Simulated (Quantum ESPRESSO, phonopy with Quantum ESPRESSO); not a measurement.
# BP (F-43m): phonons against volume, part 8 of 9

Aim: how the vibrations of BP shift with volume, and the expansion that follows.

Experimental results on record:
- volume expansion coefficient 9.6 1e-6/K near room temperature (given in “Thermal expansion coefficients of high thermal conducting BAs and BP materials (three times its linear coefficient)”, 2019, arxiv:1906.04101)

Quantum ESPRESSO 7.5; DFT LDA, scalar-relativistic, plane waves, GBRV ultrasoft pseudopotentials.

So far. Step 21 (Ground state at this cell, V/V0 0.97): The run ends at a pressure of 5.64 GPa. Step 22 (Born charges and dielectric tensor): The Born charges sum to zero within 0.0031 e; the rest is removed before use. Acoustic frequencies in this log differ from zero by the error of the sum rule, which ph.x does not impose.

## 23. A displaced supercell

One atom (for the harmonic constants) or a pair of atoms (for the cubic ones) is moved by a few hundredths of an ångström; the forces on all atoms give a column of force constants. The threshold is tight because the forces are small.

System of this step: BP. The cell holds 54 atoms: 27 B and 27 P. Its edges and angles: a = 9.435 Å, b = 9.435 Å, c = 9.435 Å, α = 60.0°, β = 60.0°, γ = 60.0°. It derives from BP, repeated 3×3×3.

disp-00001.in

```
 &control
    calculation='scf',
    prefix='x',
    outdir='./tmp',
    pseudo_dir='./pseudo',
    tprnfor=.true.,
    disk_io='none',
 /
 &system
    ibrav=0,
    nat=54,
    ntyp=2,
    ecutwfc=40.0,
    ecutrho=240.0,
    occupations='fixed',
    nbnd=110,
 /
 &electrons
    conv_thr=1.0d-11,
    mixing_beta=0.7,
    electron_maxstep=100,
 /
ATOMIC_SPECIES
 B      10.8100  B.upf
 P      30.9738  P.upf
CELL_PARAMETERS angstrom
     0.000000000    6.671804472    6.671804472
     6.671804472    0.000000000    6.671804472
     6.671804472    6.671804472    0.000000000
ATOMIC_POSITIONS crystal
 B      0.002119687   0.000000000   0.000000000
 B      0.333333333   0.000000000   0.000000000
 B      0.666666667   0.000000000   0.000000000
 B      0.000000000   0.333333333   0.000000000
 B      0.333333333   0.333333333   0.000000000
 B      0.666666667   0.333333333   0.000000000
 B      0.000000000   0.666666667   0.000000000
 B      0.333333333   0.666666667   0.000000000
 B      0.666666667   0.666666667   0.000000000
 B      0.000000000   0.000000000   0.333333333
 B      0.333333333   0.000000000   0.333333333
 B      0.666666667   0.000000000   0.333333333
 B      0.000000000   0.333333333   0.333333333
 B      0.333333333   0.333333333   0.333333333
 B      0.666666667   0.333333333   0.333333333
 B      0.000000000   0.666666667   0.333333333
 B      0.333333333   0.666666667   0.333333333
 B      0.666666667   0.666666667   0.333333333
 B      0.000000000   0.000000000   0.666666667
 B      0.333333333   0.000000000   0.666666667
 B      0.666666667   0.000000000   0.666666667
 B      0.000000000   0.333333333   0.666666667
 B      0.333333333   0.333333333   0.666666667
 B      0.666666667   0.333333333   0.666666667
 B      0.000000000   0.666666667   0.666666667
 B      0.333333333   0.666666667   0.666666667
 B      0.666666667   0.666666667   0.666666667
 P      0.083333333   0.083333333   0.083333333
 P      0.416666667   0.083333333   0.083333333
 P      0.750000000   0.083333333   0.083333333
 P      0.083333333   0.416666667   0.083333333
 P      0.416666667   0.416666667   0.083333333
 P      0.750000000   0.416666667   0.083333333
 P      0.083333333   0.750000000   0.083333333
 P      0.416666667   0.750000000   0.083333333
 P      0.750000000   0.750000000   0.083333333
 P      0.083333333   0.083333333   0.416666667
 P      0.416666667   0.083333333   0.416666667
 P      0.750000000   0.083333333   0.416666667
 P      0.083333333   0.416666667   0.416666667
 P      0.416666667   0.416666667   0.416666667
 P      0.750000000   0.416666667   0.416666667
 P      0.083333333   0.750000000   0.416666667
 P      0.416666667   0.750000000   0.416666667
 P      0.750000000   0.750000000   0.416666667
 P      0.083333333   0.083333333   0.750000000
 P      0.416666667   0.083333333   0.750000000
 P      0.750000000   0.083333333   0.750000000
 P      0.083333333   0.416666667   0.750000000
 P      0.416666667   0.416666667   0.750000000
 P      0.750000000   0.416666667   0.750000000
 P      0.083333333   0.750000000   0.750000000
 P      0.416666667   0.750000000   0.750000000
 P      0.750000000   0.750000000   0.750000000
K_POINTS automatic
 3 3 3 0 0 0
```

The run is started by

```
$ OMP_NUM_THREADS=1 mpirun -n 4 pw.x -nk 4 -in disp-00001.in > disp-00001.out
```

What it wrote:

```text
[banner, memory and clock lines left out]
Program PWSCF v.7.5

     Message from routine setup:
     using ibrav=0 with symmetry is DISCOURAGED, use correct ibrav instead

     G-vector sticks info

     bravais-lattice index     =            0
     lattice parameter (alat)  =      17.8302  a.u.
     unit-cell volume          =    4008.2659 (a.u.)^3
     number of atoms/cell      =           54
     number of atomic types    =            2
     number of electrons       =       216.00
[...]
atom    1 type  1   force =    -0.00047257   -0.01199968   -0.01199968
     atom    2 type  1   force =     0.00031873    0.00045066    0.00045066
     atom    3 type  1   force =    -0.00031648    0.00043305    0.00043305
[...]
atom   53 type  2   force =     0.00009980   -0.00002541   -0.00002541
     atom   54 type  2   force =     0.00000012   -0.00002259   -0.00002259

     Total force =     0.019967     Total SCF correction =     0.000001
     Message from routine punch:
     Nothing written, as per user request (disk_io='none')
[key lines of the parts left out:]
!    total energy              =    -594.25574616 Ry
convergence has been achieved in  17 iterations
```

The job ended after 5.3 min (4 MPI ranks of Intel Xeon 6975P-C (Granite Rapids), shared host; 21 min of CPU time).

## 24. Lattice dynamics at this volume, V/V0 0.97

This step: DFT LDA, scalar-relativistic, plane waves, GBRV ultrasoft pseudopotentials (phonopy with Quantum ESPRESSO 4.10.0 / 7.5).

Elapsed: 5.7 min, on 8 threads; 44 min of CPU time.

Phonopy, LO-TO term from ph.x's tensors. The phonon branches at the labelled points (cm⁻¹):

```
    point  branch 1  branch 2  branch 3  branch 4  branch 5  branch 6
        Γ         0         0         0       846       846       856
  halfway       239       239       381       801       801       851
        X       309       309       547       750       750       828
  halfway       307       342       532       741       753       830
        U       302       406       494       724       762       836
jump to K       302       406       494       724       762       836
  halfway       211       276       386       803       815       836
        Γ         0         0         0       846       846       856
  halfway       175       175       365       825       825       837
        L       222       222       529       801       806       806
  halfway       281       353       497       743       783       834
        W       356       403       470       725       755       834
  halfway       333       346       518       738       752       831
        X       309       309       547       750       750       828
```

The phonon branches as a text plot (rows in cm⁻¹):

```
    838 |**************************************     *************
    802 |    ***            *****            *********
    767 |       ************  **                    *************
    731 |             ********                        **********
    695 |
    660 |
    624 |
    588 |
    553 |          ****                                        **
    517 |         *    ***                      ******       **
    481 |                 *                    *      *******
    446 |       **         *****             **
    410 |                 *                             ****
    374 |     **        **  **  *           *          *    *
    339 |              *      **                      * *******
    303 |    *    **********     **        *         * *       **
    267 |       **          **  *                   ***
    232 |     **              **   **           *****
    196 |  ***                  ***      **  ***
    160 |                        ****       *
    125 |  **                      ***     *
     89 | *                          *  ***
     53 | *                          *  *
     18 |*                            **
         Γ           X  U|K            Γ         L        W     X
```

No mode is imaginary beyond numerical noise along the path. The highest zone-centre mode (no LO–TO term) moved by +3.1 % for a volume change of -3.0 %.

The time given is that of the 2 pw.x runs on displaced cells behind this step.

## 25. Ground state at this cell, V/V0 1.05

A tight ground state at this cell gives the energy of this member; its pressure is the stress at this cutoff, which can carry an offset from the finite basis.

This step: DFT LDA, scalar-relativistic, plane waves, GBRV ultrasoft pseudopotentials (Quantum ESPRESSO 7.5).

System of this step: BP. Symmetry: F-43m, No. 216, cubic system. The conventional cell has a = 4.567 Å, b = 4.567 Å, c = 4.567 Å, α = 90.00°, β = 90.00°, γ = 90.00°. Nearest to B lie 4 P at 1.98 Å. Nearest to P lie 4 B at 1.98 Å. Farther neighbours are not listed.

scf.in

```
 &control
    calculation='scf',
    prefix='x',
    outdir='./tmp',
    pseudo_dir='./pseudo',
    tprnfor=.true.,
    tstress=.true.,
 /
 &system
    ibrav=0,
    nat=2,
    ntyp=2,
    ecutwfc=40.0,
    ecutrho=240.0,
    occupations='fixed',
    nbnd=6,
 /
 &electrons
    conv_thr=1.0d-12,
    mixing_beta=0.7,
    electron_maxstep=100,
 /
ATOMIC_SPECIES
 B      10.8100  B.upf
 P      30.9738  P.upf
CELL_PARAMETERS angstrom
     0.000000000    2.283466145    2.283466145
     2.283466145    0.000000000    2.283466145
     2.283466145    2.283466145    0.000000000
ATOMIC_POSITIONS crystal
 B      0.000000000   0.000000000   0.000000000
 P      0.250000000   0.250000000   0.250000000
K_POINTS automatic
 12 12 12 0 0 0
```

The run is started by

```
$ OMP_NUM_THREADS=1 mpirun -n 8 pw.x -nk 8 -in scf.in > scf.out
```

What it wrote:

```text
[banner, memory and clock lines left out]
Program PWSCF v.7.5

     Message from routine setup:
     using ibrav=0 with symmetry is DISCOURAGED, use correct ibrav instead

     G-vector sticks info

     bravais-lattice index     =            0
     lattice parameter (alat)  =       6.1025  a.u.
     unit-cell volume          =     160.6979 (a.u.)^3
     number of atoms/cell      =            2
     number of atomic types    =            2
     number of electrons       =         8.00
[...]
atom    2 type  2   force =    -0.00000000   -0.00000000    0.00000000

     Total force =     0.000000     Total SCF correction =     0.000000

     Computing stress (Cartesian axis) and pressure

          total   stress  (Ry/bohr**3)                   (kbar)     P=      -78.04
[...]
0.00000000  -0.00053053  -0.00000000            0.00      -78.04       -0.00
  -0.00000000  -0.00000000  -0.00053053           -0.00       -0.00      -78.04

     XML data file, charge density, pseudopotentials, collected wavefunctions
[key lines of the parts left out:]
!    total energy              =     -22.00832439 Ry
convergence has been achieved in  14 iterations
```

Elapsed: 1.9 s, on 8 MPI ranks; 13 s of CPU time.

The run ends at a pressure of -7.80 GPa.

## 26. Born charges and dielectric tensor

In a polar crystal the Born charges and ε∞ give the long-range dipole term that a finite supercell misses. They are those of this k-mesh and were not tested on a denser one; where the gap is small they converge slowly, and the LO modes with them.

ph.in

```
phonons
 &inputph
    prefix='x',
    outdir='./tmp',
    fildyn='x.dyn',
    tr2_ph=1.0d-18,
    epsil=.true.,
 /
0.000000000 0.000000000 0.000000000
```

scf.in is that of step 25.

The run is started by

```
$ OMP_NUM_THREADS=1 mpirun -n 8 ph.x -nk 8 -in ph.in > ph.out
```

What it wrote:

```text
[banner, memory and clock lines left out]
Program PHONON v.7.5

     ./tmp/x.save/

     IMPORTANT: XC functional enforced from input :
     Exchange-correlation= PZ
                           (   1   1   0   0   0   0   0)
     Any further DFT definition will be discarded
     Please, verify this is what you really want

     G-vector sticks info

     Reading collected, re-writing distributed wavefunctions in ./tmp/

     Number and degeneracy of irreps per q-point
       N         xq(1)         xq(2)         xq(3)   N irreps
[...]
freq (    1) =      -0.258958 [THz] =      -8.637907 [cm-1]
     freq (    2) =      -0.258958 [THz] =      -8.637907 [cm-1]
     freq (    3) =      -0.258958 [THz] =      -8.637907 [cm-1]
     freq (    4) =      23.407739 [THz] =     780.798124 [cm-1]
     freq (    5) =      23.407739 [THz] =     780.798124 [cm-1]
     freq (    6) =      23.407739 [THz] =     780.798124 [cm-1]
 **************************************************************************

     Mode symmetry, T_d (-43m)  point group:

     freq (   1-   3) =         -8.6  [cm-1]   --> T_2  G_15 P_4   I+R
     freq (   4-   6) =        780.8  [cm-1]   --> T_2  G_15 P_4   I+R
```

Run time: 10 s. Hardware: 8 MPI ranks.

The Born charges sum to zero within 0.0029 e; the rest is removed before use. Acoustic frequencies in this log differ from zero by the error of the sum rule, which ph.x does not impose.

## 27. Forces on a displaced cell

One atom (for the harmonic constants) or a pair of atoms (for the cubic ones) is moved by a few hundredths of an ångström; the forces on all atoms give a column of force constants. The threshold is tight because the forces are small.

System of this step: BP. The cell holds 54 atoms: 27 B and 27 P. Cell: a = 9.688 Å, b = 9.688 Å, c = 9.688 Å, α = 60.0°, β = 60.0°, γ = 60.0°. It derives from BP, repeated 3×3×3.

disp-00001.in, as its differences from that of step 23:

```diff
@@ -26,7 +26,7 @@
 CELL_PARAMETERS angstrom
-     0.000000000    6.671804472    6.671804472
-     6.671804472    0.000000000    6.671804472
-     6.671804472    6.671804472    0.000000000
+     0.000000000    6.850398434    6.850398434
+     6.850398434    0.000000000    6.850398434
+     6.850398434    6.850398434    0.000000000
 ATOMIC_POSITIONS crystal
- B      0.002119687   0.000000000   0.000000000
+ B      0.002064425   0.000000000   0.000000000
  B      0.333333333   0.000000000   0.000000000
```

The run is started by

```
$ OMP_NUM_THREADS=1 mpirun -n 4 pw.x -nk 4 -in disp-00001.in > disp-00001.out
```

What it wrote:

```text
[banner, memory and clock lines left out]
Program PWSCF v.7.5

     Message from routine setup:
     using ibrav=0 with symmetry is DISCOURAGED, use correct ibrav instead

     G-vector sticks info

     bravais-lattice index     =            0
     lattice parameter (alat)  =      18.3075  a.u.
     unit-cell volume          =    4338.8446 (a.u.)^3
     number of atoms/cell      =           54
     number of atomic types    =            2
     number of electrons       =       216.00
[...]
atom    1 type  1   force =    -0.00037631   -0.00997635   -0.00997635
     atom    2 type  1   force =     0.00026859    0.00036041    0.00036041
     atom    3 type  1   force =    -0.00026558    0.00034508    0.00034508
[...]
atom   53 type  2   force =     0.00008378   -0.00001953   -0.00001953
     atom   54 type  2   force =     0.00000010   -0.00002169   -0.00002169

     Total force =     0.016417     Total SCF correction =     0.000003
     Message from routine punch:
     Nothing written, as per user request (disk_io='none')
[key lines of the parts left out:]
!    total energy              =    -594.22297269 Ry
convergence has been achieved in  19 iterations
```

It took 6.7 min on 4 MPI ranks.

## 28. Lattice dynamics at this volume, V/V0 1.05

This step: DFT LDA, scalar-relativistic, plane waves, GBRV ultrasoft pseudopotentials (phonopy with Quantum ESPRESSO 4.10.0 / 7.5).

Run time: 6.7 min. Hardware: 8 threads.

Phonopy, LO-TO term from ph.x's tensors. The phonon branches at the labelled points (cm⁻¹):

```
    point  branch 1  branch 2  branch 3  branch 4  branch 5  branch 6
        Γ         0         0         0       781       781       785
  halfway       235       235       353       729       729       783
        X       310       310       508       664       664       760
  halfway       309       338       495       660       668       758
        U       303       393       460       650       680       757
jump to K       303       393       459       650       680       757
  halfway       211       263       359       735       744       763
        Γ         0         0         0       781       781       785
  halfway       175       175       336       756       756       768
        L       225       225       485       732       732       735
  halfway       280       340       462       675       707       753
        W       347       397       434       659       668       752
  halfway       329       342       483       662       666       756
        X       310       310       508       664       664       760
```

The phonon branches as a text plot (rows in cm⁻¹):

```
    770 |**************************************        *     ****
    737 |    ***              *****          ********** *****
    704 |       **         *****                    ****
    672 |         ********* **                        ***********
    639 |                ***                            *
    606 |
    573 |
    541 |
    508 |          *****                                      ***
    475 |         *     ***                     *******      *
    442 |                  *                   *       ******
    410 |       **         *****             **         ***
    377 |                ** **                         *   **
    344 |     **       **       *           *         *  ******
    311 |          ********   ** **                  * **     ***
    278 |    *  ***        ***  *          *        * *
    246 |     **              **                  ****
    213 |                       *****        *******
    180 |  ***                   **      ** *
    147 |                          **      *
    115 |  **                      ***   **
     82 | *                          *  *
     49 |                            *  *
     16 |*                            **
         Γ           X  U|K            Γ         L        W     X
```

No mode is imaginary beyond numerical noise along the path. The highest zone-centre mode (no LO–TO term) moved by -4.8 % for a volume change of +5.0 %.

The time given is that of the 2 pw.x runs on displaced cells behind this step.

(Continued in part 9 of 9.)

[Logs are printed without paths, hosts, clocks, repeated set-up lines and the standing remarks that a program may print on its own settings, such as how far it seeks lower states.]

[Hosts, paths, dates, database ids (printed as entryN), source tags and the programs' standing remarks are cut or masked in the printed files.]

[A step with changed settings may run another functional than the one named; its input shows which.]

[Of the runs on displaced cells, only some may be shown.]
